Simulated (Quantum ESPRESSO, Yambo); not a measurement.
Two runs on MgO (Fm-3m).

```xyz
2
Lattice="0.0000 2.0970 2.0970 2.0970 0.0000 2.0970 2.0970 2.0970 0.0000" Properties=species:S:1:pos:R:3 pbc="T T T"
Mg    0.0000    0.0000    0.0000
O     2.0970    2.0970    2.0970
```

The cell and positions are those that the Materials Project relaxed with its own functionals (PBE, PBE+U or r2SCAN), kept fixed.

The first (Yambo, G0W0 on PBE, norm-conserving files, 4×4×4 mesh, 49 bands, screening to 129.3 eV, Godby-Needs plasmon pole) moved the gap on the mesh from 4.89 eV to 7.03 eV.

Question: What gap does the second give (Yambo, evGW0 on PBE, norm-conserving files, 4×4×4 mesh, 49 bands, screening to 129.3 eV, Godby-Needs plasmon pole, carried to self-consistency)?

7.31 eV, that is +0.28 eV from the first. Updating the levels in G widens the gap a little.

The 4×4×4 mesh is coarse for this cell, which bears on the long-range parts of exchange and screening.

Wall times in the study that this comes from, which may hold more runs than are used here (PBE, MgO, 2 atoms, cutoff 76 Ry), all on 4 MPI ranks of Arm Neoverse V1, shared host:

| program | run | k-mesh | bands | wall time |
| --- | --- | --- | --- | --- |
| Quantum ESPRESSO's pw.x | SCF | 8×8×8 | – | 2.2 s |
| Quantum ESPRESSO's pw.x | states at fixed density | 4×4×4 | 49 | 1.3 s |

Each time is that of one step. Some steps read the files of earlier runs, which need not all be listed here.

[Paths, hosts, dates, memory and timing lines, banners, echoed tables and standing remarks are left out of the program output.]

[Logs are printed without paths, hosts, clocks, repeated set-up lines and the standing remarks that a program may print on its own settings, such as how far it seeks lower states.]

[Runs of the session that timed out or met a known fault of the program may be left out.]

[Hosts, paths, dates, database ids (printed as entryN), source tags and the programs' standing remarks are cut or masked in the printed files.]

[This study's Quantum ESPRESSO runs used version 7.5.]
